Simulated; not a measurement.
A computed optical spectrum

Method: PBEsol, independent particles, without spin-orbit coupling, line width 0.1 eV (Gaussian); metals get a typed carrier damping. The response is along the first axis of the cell.

```json
{"E (eV)": "0.00", "absorbance (%)": "0.00"}
{"E (eV)": "0.25", "absorbance (%)": "0.00"}
{"E (eV)": "0.50", "absorbance (%)": "0.00"}
{"E (eV)": "0.75", "absorbance (%)": "0.00"}
{"E (eV)": "1.00", "absorbance (%)": "0.00"}
{"E (eV)": "1.25", "absorbance (%)": "0.00"}
{"E (eV)": "1.50", "absorbance (%)": "0.00"}
{"E (eV)": "1.75", "absorbance (%)": "0.00"}
{"E (eV)": "2.00", "absorbance (%)": "0.21"}
{"E (eV)": "2.25", "absorbance (%)": "0.20"}
{"E (eV)": "2.50", "absorbance (%)": "0.13"}
{"E (eV)": "2.75", "absorbance (%)": "0.09"}
{"E (eV)": "3.00", "absorbance (%)": "0.07"}
{"E (eV)": "3.25", "absorbance (%)": "0.08"}
{"E (eV)": "3.50", "absorbance (%)": "0.09"}
{"E (eV)": "3.75", "absorbance (%)": "0.11"}
{"E (eV)": "4.00", "absorbance (%)": "0.26"}
{"E (eV)": "4.25", "absorbance (%)": "1.52"}
{"E (eV)": "4.50", "absorbance (%)": "3.86"}
{"E (eV)": "4.75", "absorbance (%)": "3.60"}
{"E (eV)": "5.00", "absorbance (%)": "3.79"}
{"E (eV)": "5.25", "absorbance (%)": "4.38"}
{"E (eV)": "5.50", "absorbance (%)": "5.66"}
{"E (eV)": "5.75", "absorbance (%)": "5.00"}
{"E (eV)": "6.00", "absorbance (%)": "3.75"}
{"E (eV)": "6.25", "absorbance (%)": "5.44"}
{"E (eV)": "6.50", "absorbance (%)": "5.26"}
{"E (eV)": "6.75", "absorbance (%)": "4.49"}
{"E (eV)": "7.00", "absorbance (%)": "6.75"}
{"E (eV)": "7.25", "absorbance (%)": "7.97"}
{"E (eV)": "7.50", "absorbance (%)": "6.39"}
{"E (eV)": "7.75", "absorbance (%)": "4.70"}
{"E (eV)": "8.00", "absorbance (%)": "5.65"}
{"E (eV)": "8.25", "absorbance (%)": "5.84"}
{"E (eV)": "8.50", "absorbance (%)": "5.76"}
{"E (eV)": "8.75", "absorbance (%)": "8.46"}
{"E (eV)": "9.00", "absorbance (%)": "9.30"}
{"E (eV)": "9.25", "absorbance (%)": "9.56"}
{"E (eV)": "9.50", "absorbance (%)": "7.40"}
{"E (eV)": "9.75", "absorbance (%)": "5.87"}
{"E (eV)": "10.00", "absorbance (%)": "6.35"}
{"E (eV)": "10.25", "absorbance (%)": "4.63"}
{"E (eV)": "10.50", "absorbance (%)": "5.19"}
{"E (eV)": "10.75", "absorbance (%)": "5.79"}
{"E (eV)": "11.00", "absorbance (%)": "10.17"}
{"E (eV)": "11.25", "absorbance (%)": "10.10"}
{"E (eV)": "11.50", "absorbance (%)": "6.84"}
{"E (eV)": "11.75", "absorbance (%)": "4.67"}
{"E (eV)": "12.00", "absorbance (%)": "4.90"}
```

Question: To which candidate does it belong?
A. CaH2SO sheet (P3m1)
B. CdH2S2 sheet (C2)
C. ZnH2S2 sheet (C2)

Answer: A. CaH2SO sheet (P3m1): least direct gap 1.97 eV, static polarisability 1.13 Å, strongest peak along the first axis at 11.05 eV. The others: ZnH2S2 sheet (C2), least direct gap 3.69 eV, static polarisability 1.66 Å, strongest peak along the first axis at 7.88 eV; CdH2S2 sheet (C2), least direct gap 2.48 eV, static polarisability 2.01 Å, strongest peak along the first axis at 5.16 eV.

Note: cells built here by substitution need not match a known phase.

Measured cost of this study's runs, whether or not they are used above (5 atoms, cutoff 420 eV), on shared hosts:

| run | level | formula | k-mesh | dense mesh | hardware | wall time |
| --- | --- | --- | --- | --- | --- | --- |
| cell relaxation | PBE | CaH2SO | 8×8×1 | – | 4 threads of AMD EPYC 9R45 (Zen 5) | 7.3 s |
| SCF and bands | PBE | CaH2SO | 8×8×1 | – | 4 threads of AMD EPYC 9R45 (Zen 5) | 4 s |
| SCF and optical response | PBEsol | CaH2SO | 8×8×1 | 12×12×1 | 4 threads of AMD EPYC 9R45 (Zen 5) | 19 s |
| cell relaxation | PBE | ZnH2S2 | 8×8×1 | – | 4 threads of Intel Xeon 6975P-C (Granite Rapids) | 46 s |
| SCF and bands | PBE | ZnH2S2 | 7×7×1 | – | 4 threads of Intel Xeon 6975P-C (Granite Rapids) | 3.7 s |
| SCF and optical response | PBEsol | ZnH2S2 | 7×7×1 | 10×10×1 | 4 threads of Intel Xeon 6975P-C (Granite Rapids) | 12 s |
| cell relaxation | PBE | CdH2S2 | 7×7×1 | – | 4 threads of AMD EPYC 9R45 (Zen 5) | 16 s |
| SCF and bands | PBE | CdH2S2 | 7×7×1 | – | 4 threads of AMD EPYC 9R45 (Zen 5) | 2.7 s |
| SCF and optical response | PBEsol | CdH2S2 | 7×7×1 | 10×10×1 | 4 threads of AMD EPYC 9R45 (Zen 5) | 15 s |

[Logs are printed without paths, hosts, clocks, repeated set-up lines and the standing remarks that a program may print on its own settings, such as how far it seeks lower states.]
